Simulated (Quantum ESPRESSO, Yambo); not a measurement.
Planning a run of Yambo 5.3.0 on RbCl (Pm-3m). The input:

```
optics
bss
bse
em1s
dipoles
rim_cut
RandQpts= 1000000
RandGvec= 1 RL
Chimod= "HARTREE"
BSKmod= "SEX"
BSEmod= "resonant"
BSSmod= "d"
BSENGexx= 30 Ry
BSENGBlk= 4 Ry
% BSEQptR
 1 | 1 |
%
% BSEBands
 6 | 14 |
%
% BEnRange
 0 | 11 | eV
%
% BDmRange
 0.1 | 0.1 | eV
%
BEnSteps= 111
% BLongDir
 1 | 0 | 0 |
%
% BndsRnXs
 1 | 43 |
%
NGsBlkXs= 4 Ry
% LongDrXs
 1 | 1 | 1 |
%
% KfnQP_E
 3.094 | 1.0 | 1.0 |
%
WRbsWF
```

```sh
OMP_NUM_THREADS=1 mpirun -n 4 yambo -F bse12.in -J bse12 -C bse12 > bse12.log
```

The stored states that it reads are on a 6×6×6 mesh. The structure is cubic, space group Pm-3m (No. 221). Conventional cell: a = 3.936 Å, b = 3.936 Å, c = 3.936 Å, α = 90.00°, β = 90.00°, γ = 90.00°. Nearest to Rb lie 8 Cl at 3.41 Å. Cl has 8 Rb at 3.41 Å nearest. Farther neighbours and most contacts between anions are not listed.

Q: How long will it take on 4 MPI ranks of Arm Neoverse V1, shared host, and how much memory?

It took 4.1 min; on shared hardware allow 2 min to 8.2 min. Peak host memory was 2.2 GiB.

The kernel grows as the square of the matrix size, and full diagonalisation as its cube.

[Paths, hosts, dates, memory and timing lines, banners, echoed tables and standing remarks are left out of the program output.]

[Logs are printed without paths, hosts, clocks, repeated set-up lines and the standing remarks that a program may print on its own settings, such as how far it seeks lower states.]

[Runs of the session that timed out or met a known fault of the program may be left out.]

[Hosts, paths, dates, database ids (printed as entryN), source tags and the programs' standing remarks are cut or masked in the printed files.]

[This study's Quantum ESPRESSO runs used version 7.5.]
